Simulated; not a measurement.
Computed results, one entry a study.

## Monolayer HfNCl: surface electronic structure

The cell holds 6 atoms: 2 Cl, 2 Hf and 2 N. Its edges and angles: a = 3.565 Å, b = 3.565 Å, c = 21.205 Å, α = 90.0°, β = 90.0°, γ = 120.0°. It derives from HfNCl. How the cell was made: sheets cut from a layered crystal; 1 sheet; biaxial strain (%): 0.; then relaxed. Regions: L1, 1 atom (1 Cl); L2, 2 atoms (1 N and 1 Hf); L3, 2 atoms (1 Hf and 1 N); rest, 1 atom (1 Cl). Vacuum lies along c.

| Quantity | Value |
| --- | --- |
| method | DFT, PBEsol, plane-wave PAW, scalar-relativistic; PAW set soft_1 |
| program | unnamed code |
| settings of one run | cutoff 420 eV, 12×12×1 k-mesh, Fermi-Dirac occupations, smearing width 0.02 eV, photon energies (21.2, 100, 1486.7, 5414.7, 8047.8) eV, gaussian fwhm 0.2 eV, lorentzian fwhm at zero 0.05 eV, lorentzian slope 0.08 eV per eV, sample temperature 77 K, light unpolarised, analyser angle 54.7 deg from the beam (unpolarised) or the polarisation (linear), emission gaussian fwhm 0.5 eV, emission angle 75 deg from the normal, DOS method Gaussian, spectral half width 0.1 eV, supercell matrix ([1, 0, 0], [0, 1, 0], [0, 0, 1]), paw, PAW set soft 1 |
| cost | 2 runs, 17 s in all on 4 threads of Arm Neoverse V1, shared host (the runs of this entry) |
| notes | The program’s warnings: xc potential rough in thin density. Spin–orbit coupling is left out, which matters for the heavy atoms here. The affinity uses the Kohn–Sham gap, which is too small, so the true affinity is lower and the true ionisation potential usually higher. |
| ionisation potential | 6.68 eV |
| electron affinity (Kohn–Sham) | 4.34 eV |
| Hf 5d centre of the filled part above −10 eV, from the plotted curve, layer 3 | -3.04 eV |

The valence top of monolayer HfNCl lies 6.68 eV below the vacuum and the lowest empty level 4.34 eV. The gap on the path is indirect, from a point between K and Γ to K.

[Hosts, paths, dates, database ids (printed as entryN), source tags and the programs' standing remarks are cut or masked in the printed files.]

[Maps of the electrostatic potential energy from the program leave out the sawtooth potential of an applied field or a dipole correction, so their vacuum need not be flat; work functions include it.]
